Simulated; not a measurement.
**Band gap of GaS (layers cut from the bulk crystal) from density functionals to GW**

Aim: the gap of GaS (layers cut from the bulk crystal) at several levels of theory on one structure, with the time that each takes.

Method: density functionals, hybrids and G0W0, plane waves, PAW.

## (1) The structure

The cell holds 4 atoms: 2 S and 2 Ga. Its edges and angles: a = 3.592 Å, b = 3.592 Å, c = 32.500 Å, α = 90.0°, β = 90.0°, γ = 120.0°. It derives from GaS. Vacuum lies along c.

Coordinates:

```cif
data_structure
_symmetry_space_group_name_H-M 'P 1'
_symmetry_Int_Tables_number 1
_cell_length_a 3.5917
_cell_length_b 3.5917
_cell_length_c 32.5000
_cell_angle_alpha 90.000
_cell_angle_beta 90.000
_cell_angle_gamma 120.000
_cell_volume 363.09
loop_
_atom_site_label
_atom_site_type_symbol
_atom_site_fract_x
_atom_site_fract_y
_atom_site_fract_z
_atom_site_occupancy
S1 S 0.66667 0.33333 0.42869 1
Ga2 Ga 0.33333 0.66667 0.46231 1
Ga3 Ga 0.33333 0.66667 0.53769 1
S4 S 0.66667 0.33333 0.57131 1
```

The structure was relaxed with PBE-D3(BJ). At the settings of the band run the largest force is still 0.08 eV/Å. The runs that relaxed it are not among those shown. The Coulomb interaction is cut off across the vacuum.

## (2) PBE on the 6×6×1 mesh

The cheap functional maps the bands first; the places of the edges decide which points the dearer methods must see.

This step: DFT, PBE, plane waves, PAW; PAW set soft_1.

Contents of input.yaml:

```yaml
crystal:
  lattice:
    - [3.5916923654, 0.0, 0.0]
    - [-1.7958461827, 3.110496831, 0.0]
    - [0.0, 0.0, 32.5]
  atoms:
    - { symbol: S, position: [0.6666666667, 0.3333333333, 0.4286918866] }
    - { symbol: Ga, position: [0.3333333333, 0.6666666667, 0.4623077254] }
    - { symbol: Ga, position: [0.3333333333, 0.6666666667, 0.5376922746] }
    - { symbol: S, position: [0.6666666667, 0.3333333333, 0.5713081134] }
  periodic: [true, true, false]
kpoints:
  mp_grid: { grid: [6, 6, 1] }
  band_path:
    path:
      - [0, 0, 0]
      - [0.5, 0, 0]
      - [0.3333333333333, 0.3333333333333, 0]
      - [0, 0, 0]
    npoints: 10
hamiltonian:
  xc: pbe
  pseudopotentials: { kind: paw, paw: { folder: soft_1 } }
scf:
  occupations: { method: fermi_dirac, width: 0.02 }
  n_extra_bands: 5
output:
  eigenvalues: true
  forces: true
  stress: true
  write_density: true
  write_potential: true
  elf: true
  volumetric_format: npy
```

Run with:

```
dft run input.yaml --threads 4 --pin off --max-ram 17510MiB --backend cpu --events-out ev --progress --plain --runs-dir out
```

Numbers of over 12 decimals in the logs are rounded to 6 here.

The log of the run:

```text
scf.n_extra_bands = 5 over 19 filled bands (N_el = 38.0): the run solves 24 bands
Engine: dft, aarch64-unknown-linux-gnu
Pseudopotentials: kind: paw
Pseudopotential: S, paw, valence charge 6, recommended cutoff 420 eV (normal), soft_1/S.paw
Pseudopotential: Ga, paw, valence charge 13, recommended cutoff 420 eV (normal), soft_1/Ga.paw
Functional definition: PBE
  parameter kappa = 0.804
  parameter beta = 0.066725
  exchange = pbe_x(kappa = kappa, mu = beta*pi^2/3)
  correlation = pbe_c(beta = beta)
Crystal: 4 atoms, lattice volume = 363.088 Å³
Basis set: ecut = 420 eV, 6985 PW (Γ), exchange–correlation on 50×50×450 points (8 copies of the dense FFT grid, shifted against one another)
Bands: 24, of which v1, the nominal top of the filled ones, is band 19 counted from 1 (18 counted from 0)
Symmetry: 12 space group operations
Space group: P-6m2 (ITA 187), of the structure as read, at distance tolerance 7.1e-5 Å
k-points: 7 of 36 (time reversal used)
Non-local potential: S, projectors of the file, l = 0: 2, l = 1: 2, l = 2: 1
Non-local potential: Ga, projectors of the file, l = 0: 2, l = 1: 2, l = 2: 3, l = 3: 1
PAW form: soft (Blöchl's): semilocal exchange-correlation on the pseudo side does not see the compensation charge
PAW one-centre angular grid: S, 110 points (default); XC on 64 Gauss nodes
PAW one-centre angular grid: Ga, 590 points (default); XC on 64 Gauss nodes
Initial density: superposition of atomic densities (neutral atoms: chi_scale 0, normalization atom)
Initial wavefunctions: pseudopotential atomic-orbital guess
Functional: x = pbe(κ = 0.804, μ = 0.219515), c = pbe(β = 0.066725)
SCF iter   1: F=—  HF=-9373.233259 eV  |F-HF|=—  |Δ(HF+E_count)|=         —  Δρ=2.16e-2  dr2=1.94e0  ethr=3.10e-3  ⟨swp⟩=14.4  Hψ=1292  notcnv=0
preconditioner: auto → Resta (q_TF=auto, 1.873 Å⁻¹)  ε∞=1.7  [insulator: Δε(μ)=2.712 eV  Ē_g=14.088 eV  σ=0.020 eV  W_gap=1.00  n_scr=18 (ndim 8)  ℏωp=12.0 eV  f_vac=0.736  D(μ)=0.00/eV (n_scr^D=0)  ε∞_Penn≈1.7  vacuum switching on, ρ_ref=1.4e-2 e/Å³]
SCF iter   2: F=—  HF=-9372.838655 eV  |F-HF|=—  |Δ(HF+E_count)|=   3.95e-1  Δρ=1.13e-2  dr2=4.65e-1  ethr=3.10e-3  ⟨swp⟩=5.0  Hψ=480  notcnv=0  defer=7
SCF iter   3: F=—  HF=-9372.805868 eV  |F-HF|=—  |Δ(HF+E_count)|=   3.28e-2  Δρ=5.22e-3  dr2=1.42e-1  ethr=1.22e-3  ⟨swp⟩=4.7  Hψ=395  notcnv=0  defer=7
SCF iter   4: F=—  HF=-9372.787160 eV  |F-HF|=—  |Δ(HF+E_count)|=   1.87e-2  Δρ=1.65e-3  dr2=5.51e-3  ethr=3.73e-4  ⟨swp⟩=4.4  Hψ=420  notcnv=0  defer=7
SCF iter   5: F=—  HF=-9372.788099 eV  |F-HF|=—  |Δ(HF+E_count)|=   9.40e-4  Δρ=1.72e-4  dr2=9.29e-5  ethr=1.45e-5  ⟨swp⟩=2.9  Hψ=349  notcnv=0  defer=7
SCF iter   6: F=—  HF=-9372.788102 eV  |F-HF|=—  |Δ(HF+E_count)|=   2.61e-6  Δρ=8.39e-5  dr2=3.56e-5  ethr=2.44e-7  ⟨swp⟩=3.1  Hψ=395  notcnv=0  defer=7
SCF iter   7: F=—  HF=-9372.788083 eV  |F-HF|=—  |Δ(HF+E_count)|=   1.90e-5  Δρ=2.51e-5  dr2=3.26e-6  ethr=9.38e-8  ⟨swp⟩=2.3  Hψ=313  notcnv=0  defer=7
SCF iter   8: F=—  HF=-9372.788085 eV  |F-HF|=—  |Δ(HF+E_count)|=   2.05e-6  Δρ=1.13e-5  dr2=7.99e-7  ethr=8.59e-9  ⟨swp⟩=3.3  Hψ=356  notcnv=0  defer=7
SCF iter   9: F=-9372.788085 eV  HF=-9372.788085 eV  |F-HF|=2.27e-8  |Δ(HF+E_count)|=   1.48e-7  Δρ=2.18e-6  dr2=3.21e-8  ethr=2.63e-10  ⟨swp⟩=21.9  Hψ=1985  notcnv=0
SCF 1 converged in 9 iterations: F = -9372.788085 eV  dr2 = 3.21e-8
[...]
NSCF: frozen V_eff on 31 k-points
SCF converged after 9 iterations
Free energy (F): -9372.788085 eV
Harris-Foulkes:  -9372.788085 eV  (|F-HF|=2.27e-8)
Internal energy: -9372.788085 eV  (E = F + TS)
E sigma→0 (E₀):  -9372.788085 eV
Fermi energy:    -4.989937 eV
--- Per-component energies (eV) ---
  E_band       = -608.860917
  E_kinetic    = 433.657759
  E_local      = -75235.018936  (includes V_loc(G=0)·N_el)
  E_nonlocal   = -116.753522
  E_hartree    = 37709.513575
  E_xc         = -303.650062
  E_vxc        = -276.204848  (∫ρ·V_xc dr)
  E_paw        = -5200.234442  (= ΣΔE_a)
  E_vpaw       = -833.548281  (= ΣTr[D̂ρ^β])
  E_aug_tail   = -0.000421  (compensation charges beyond the density's cutoff)
  E_ewald      = 33339.697964
  E_smearing   = -0.000000  (= −TS)
  E_closure    = -0.000000  (closes the sum)
  Σ components = -9372.788085   (vs F -9372.788085, Δ=0.00e0)
--- Forces (eV/Å), atoms counted from 1 ---
  atom   1  S      0.00000000     0.00000000    -0.07887146
  atom   2  Ga    -0.00000000     0.00000000    -0.05706109
  atom   3  Ga    -0.00000000     0.00000000     0.05706109
  atom   4  S      0.00000000     0.00000000     0.07887146
  max |Σ_I F_I| component: 1.02e-16 eV/Å
--- 2D stress c σ (N/m, compression-positive) ---
        1.317628       0.000000       0.000000
        0.000000       1.317628       0.000000
        0.000000       0.000000       0.000000
  P = ½ c Tr σ = 1.3176 N/m
--- Band table (eV; the first three rows and the last of 7) ---
  k-point 0: bands = [... 15 lower, -7.0782, -6.9812, -6.9812, -6.3727, -3.6596, -2.5908, -0.8716, -0.8716, ... 1 higher]
  k-point 1: bands = [... 15 lower, -8.2768, -7.4713, -7.3320, -6.2682, -2.7137, -2.3526, -0.9698 (-0.9698°), -0.4811, ... 1 higher]
  k-point 2: bands = [... 15 lower, -8.3850, -8.1054, -7.9093, -6.6951, -3.4968, -3.0298, -1.0817, -0.9919, ... 1 higher]
  k-point 6: bands = [... 15 lower, -9.9874, -8.4446, -7.8153, -7.6161, -3.5176, -2.3697, -1.2679, -0.4642, ... 1 higher]
  ° read free of the cell's end (the report's vacuum.weakly_bound_levels)
```

Run time: 4.7 s. Hardware: 4 threads of Arm Neoverse V2, shared host; peak memory 0.61 GiB; 18 s of CPU time.

In the SCF lines HF is the Harris–Foulkes energy and dr2 the Hartree energy of the density residual, in eV; the loop may stop once dr2 is under the threshold and the program's other checks hold. Hψ counts applications of the Hamiltonian.

This step gave:

```
filled bands                    : 19
gap                             : 2.537 eV
valence top at                  : k = (0.100, 0.100, 0.000)
conduction bottom at            : M
least direct gap                : 2.713 eV
cell height                     : 32.5 Å
thickness between outer atoms   : 4.635 Å
ionisation potential (top face) : 6.263 eV
electron affinity (top face)    : 3.725 eV
```

The gap is indirect, with the least direct gap 0.18 eV higher.

## (3) PBE+SOC on the 6×6×1 mesh

The many-body steps leave out spin-orbit coupling, so its effect is taken from a two-component run, with twice the bands.

This step: DFT, PBE with spin-orbit coupling, plane waves, PAW; PAW set soft_1.

Contents of input.yaml:

```yaml
crystal:
  lattice:
    - [3.5916923654, 0.0, 0.0]
    - [-1.7958461827, 3.110496831, 0.0]
    - [0.0, 0.0, 32.5]
  atoms:
    - { symbol: S, position: [0.6666666667, 0.3333333333, 0.4286918866] }
    - { symbol: Ga, position: [0.3333333333, 0.6666666667, 0.4623077254] }
    - { symbol: Ga, position: [0.3333333333, 0.6666666667, 0.5376922746] }
    - { symbol: S, position: [0.6666666667, 0.3333333333, 0.5713081134] }
  periodic: [true, true, false]
kpoints:
  mp_grid: { grid: [6, 6, 1] }
  band_path:
    path:
      - [0.0, 0.0, 0.0]
      - [0.5, 0.0, 0.0]
      - [0.3333333333, 0.3333333333, 0.0]
      - [0.1, 0.1, 0.0]
    npoints: 1
hamiltonian:
  xc: pbe
  pseudopotentials: { kind: paw_fr, paw: { folder: soft_1 } }
scf:
  occupations: { method: fixed }
  n_extra_bands: 10
magnetization:
  noncollinear: true
  spin_orbit: true
output:
  eigenvalues: true
  forces: true
  stress: true
```

The log of the run:

```text
[...]
non-collinear run that drives no moment, with spin-orbit: no starting moment large enough to seed its density (crystal.atoms[].spin), no starting occupations that ask for one, no magnetisation constraint and no magnetic field, so the semilocal B_xc is pinned to zero
Crystal: 4 atoms, lattice volume = 363.088 Å³
Basis set: ecut = 420 eV, 6985 PW (Γ), exchange–correlation on 50×50×450 points (8 copies of the dense FFT grid, shifted against one another)
Bands: 48, of which v1, the nominal top of the filled ones, is band 38 counted from 1 (37 counted from 0)
Symmetry: 12 space group operations + 12 with time reversal
[...]
k-points: 7 of 36 (time reversal used)
Projection manifold: j_resolved (fully-relativistic pseudo-atomic orbitals)
[...]
atom   1  S      0.00000000     0.00000000    -0.07769519
  atom   2  Ga     0.00000000     0.00000000    -0.05627995
  atom   3  Ga     0.00000000     0.00000000     0.05627995
  atom   4  S      0.00000000     0.00000000     0.07769519
  max |Σ_I F_I| component: 9.95e-17 eV/Å
--- 2D stress c σ (N/m, compression-positive) ---
        1.309318       0.000000       0.000000
        0.000000       1.309318       0.000000
        0.000000       0.000000       0.000000
  P = ½ c Tr σ = 1.3093 N/m
--- Band table (eV; the first three rows and the last of 7) ---
  k-point 0: bands = [... 34 lower, -6.9460, -6.9460, -6.3691, -6.3691, -3.6590, -3.6590, -2.5922, -2.5922, ... 6 higher]
  k-point 1: bands = [... 34 lower, -7.3324, -7.3324, -6.2670, -6.2670, -2.7132, -2.7132, -2.3540, -2.3540, ... 6 higher]
  k-point 2: bands = [... 34 lower, -7.9099, -7.9099, -6.6942, -6.6942, -3.4966, -3.4966, -3.0293, -3.0293, ... 6 higher]
  k-point 6: bands = [... 34 lower, -7.8225, -7.8081, -7.6259, -7.6061, -3.5270, -3.5067, -2.3825, -2.3556, ... 6 higher]
  ° read free of the cell's end (the report's vacuum.weakly_bound_levels)
[key lines of the parts left out:]
SCF converged after 9 iterations
Magnetization: |M| = 0.0000 μB,  M = (+0.0000, +0.0000, +0.0000) μB
Free energy (F): -9372.959139 eV
Fermi energy:    -6.266958 eV
```

Elapsed: 15 s, on 4 threads; peak memory 1.6 GiB; 59 s of CPU time.

This step gave:

- gap: 2.535 eV
- valence top at: k = (0.100, 0.100, 0.000)
- conduction bottom at: M
- least direct gap: 2.710 eV
- cell height: 32.5 Å
- thickness between outer atoms: 4.635 Å
- ionisation potential (top face): 6.260 eV
- electron affinity (top face): 3.725 eV

The gap is that of PBE.

## (4) HSE06 on the 6×6×1 mesh

HSE06 mixes in a quarter of exact exchange at short range. Exchange couples all pairs of k points, which makes a full band path dear, so levels are read on the mesh and at chosen points.

This step: DFT, HSE06, plane waves, PAW; PAW set soft_1.

Edit input.yaml of step 3 so:

```diff
@@ -21,13 +21,8 @@
 hamiltonian:
-  xc: pbe
-  pseudopotentials: { kind: paw_fr, paw: { folder: soft_1 } }
+  xc: hse06
+  pseudopotentials: { kind: paw, paw: { folder: soft_1 } }
 scf:
   occupations: { method: fixed }
-  n_extra_bands: 10
-magnetization:
-  noncollinear: true
-  spin_orbit: true
+  n_extra_bands: 5
 output:
   eigenvalues: true
-  forces: true
-  stress: true
```

The log of the run:

```text
[...]
davidson cushion auto → on  (no smearing: the cushion is to keep the highest requested band from converging to the state above it; pin scf.eigensolver.cushion to override)
Crystal: 4 atoms, lattice volume = 363.088 Å³
Basis set: ecut = 420 eV, 6985 PW (Γ)
Bands: 24, of which v1, the nominal top of the filled ones, is band 19 counted from 1 (18 counted from 0)
[... 1 set-up line as in the run before ...]
[...]
k-points: 7 of 36 (time reversal used)
[...]
k-point 0: bands = [... 15 lower, -7.7806, -7.6757, -7.6757, -6.9719, -3.2350, -2.1722, -0.3937, -0.3937, ... 1 higher]
  k-point 1: bands = [... 15 lower, -9.0855, -8.2030, -8.0561, -6.8763, -2.2376, -1.9931, -0.5101, -0.1431, ... 1 higher]
  k-point 2: bands = [... 15 lower, -9.2428, -8.8921, -8.6877, -7.3274, -3.2899, -2.5917, -0.7060, -0.6240, ... 1 higher]
  k-point 6: bands = [... 15 lower, -10.9504, -9.3260, -8.6471, -8.2861, -3.3969, -1.8597, -0.9626, -0.0392, ... 1 higher]
  the weakly bound empty levels are not read free of the cell's end (exact_exchange)
[key lines of the parts left out:]
Free energy (F): -9374.960882 eV
Fermi energy:    -6.876344 eV
```

Elapsed: 65 s, on 4 threads; peak memory 4.7 GiB; 4.1 min of CPU time.

This step gave:

| Quantity | Value |
| --- | --- |
| gap | 3.298 eV |
| valence top at | k = (0.100, 0.100, 0.000) |
| conduction bottom at | M |
| least direct gap | 3.737 eV |
| ionisation potential (top face) | 6.871 eV |
| electron affinity (top face) | 3.573 eV |

The gap stands +0.76 eV against PBE.

## (5) G0W0@PBE, 6×6×1 mesh, 291 empty bands, screening to 50 eV, PAW set soft_1 files

Now the one-shot GW correction: screening in the RPA, then the self-energy of the levels asked for. This step takes PAW set soft_1 files.

This step: G0W0 on PBE, plane waves, PAW; PAW set soft_1.

Edit input.yaml of step 4 so:

```diff
@@ -13,11 +13,4 @@
   mp_grid: { grid: [6, 6, 1] }
-  band_path:
-    path:
-      - [0.0, 0.0, 0.0]
-      - [0.5, 0.0, 0.0]
-      - [0.3333333333, 0.3333333333, 0.0]
-      - [0.1, 0.1, 0.0]
-    npoints: 1
 hamiltonian:
-  xc: hse06
+  xc: pbe
   pseudopotentials: { kind: paw, paw: { folder: soft_1 } }
@@ -25,4 +18,8 @@
   occupations: { method: fixed }
-  n_extra_bands: 5
-output:
-  eigenvalues: true
+  convergence: { dr2_threshold: 1.0e-10 }
+gw:
+  n_empty_bands: 291
+  ecut_chi: 50.0
+  qp_bands: [v2, c2]
+  qp_kpoints: band_edges
+  screening: { model: contour_deformation }
```

The log of the run:

```text
[...]
Crystal: 4 atoms, lattice volume = 363.088 Å³
Basis set: ecut = 420 eV, 6985 PW (Γ)
Bands: 23, of which v1, the nominal top of the filled ones, is band 19 counted from 1 (18 counted from 0)
[... 1 set-up line as in the run before ...]
[...]
k-points: 7 of 36 (time reversal used)
[...]
1    21     -2.3524    -7.6690    -3.6397   -12.1966  0.7839    -1.4494    -1.4646  root
[...]
6    18     -7.8152   -18.0227     2.6939   -14.6727  0.7320    -8.4825    -8.4712  root
     6    19     -7.6160   -15.8838     1.7584   -13.4355  0.7626    -8.3149    -8.3058  root
     6    20     -3.5174    -7.3672    -3.1399   -11.0563  0.7878    -2.9636    -2.9682  root
     6    21     -2.3695   -10.0417    -3.5550   -14.7971  0.7733    -1.1398    -1.1690  root
[key lines of the parts left out:]
SCF converged after 11 iterations
Free energy (F): -9372.788228 eV
Fermi energy:    -6.268082 eV
```

Run time: 2 min. Hardware: 4 threads; peak memory 2.8 GiB; 7.6 min of CPU time.

Numbers from this step:

```yaml
bands_summed: 310
plane_waves_in_the_screening_matrix: 277
g0w0_gap_on_the_mesh: 3.788 eV
k_of_the_valence_top: 0, 0.1667, 0
k_of_the_conduction_bottom: 0, -0.5, 0
starting_gap_on_the_mesh: 2.543 eV
least_direct_g0w0_gap_on_the_computed_points: 4.380 eV
```

The gap on the mesh goes from 2.54 eV to 3.79 eV, a correction of +1.24 eV. Between the two edge states, bare exchange in place of the xc potential would open the gap by 6.08 eV, and correlation takes back 4.83 eV.

## (6) The ladder

Times are wall times on 4 threads of Arm Neoverse V2, shared host, good to a factor of about two. G0W0 rows are gaps on the mesh, lowered by the amount that the mesh misses the start's edges, a rough step that assumes the same correction there, and left as they are where G0W0 moved an edge. Each GW time includes its own self-consistent start, and the row with a band path holds that path's cost.

```csv
level,mesh,"empty bands, cutoff",gap (eV),least direct gap (eV),time
PBE,6×6×1,-,2.54,2.71,4.7 s
PBE+SOC,6×6×1,-,2.54,2.71,15 s
HSE06,6×6×1,-,3.30,3.74,65 s
G0W0@PBE,6×6×1,"291, 50 eV",3.78,-,2 min
```

## (7) Summary of results

* PBE: 2.54 eV
* PBE+SOC: 2.54 eV
* HSE06: 3.30 eV
* G0W0@PBE: 3.78 eV (310 bands)
* how G0W0 is read: gap on the mesh, lowered by the amount that the mesh misses the start's edges, a rough step that assumes the same correction there
* known limits: not at the basis limit; coarse mesh for a sheet; no spin-orbit coupling

No functional comes within 0.25 eV of G0W0@PBE. Of the functionals, HSE06 lies nearest G0W0@PBE (−0.48 eV). Spin-orbit coupling changes the PBE gap by −0.002 eV; only rows marked SOC hold it. Bands and cutoff are finite, so the gap is not at the basis limit. The miss can reach some tenths of an eV and take either sign; the mesh is an error of its own. The mesh in the plane is coarse for a sheet; gap and any exciton binding can still move on denser ones.

[Paths, hosts, dates, memory and timing lines, banners, echoed tables and standing remarks are left out of the program output.]

[Logs are printed without paths, hosts, clocks, repeated set-up lines and the standing remarks that a program may print on its own settings, such as how far it seeks lower states.]

[Runs of the session that timed out or met a known fault of the program may be left out.]

[Cells called generated may have been cut or substituted from an entry of the Crystallography Open Database or the Materials Project.]

[Hosts, paths, dates, database ids (printed as entryN), source tags and the programs' standing remarks are cut or masked in the printed files.]
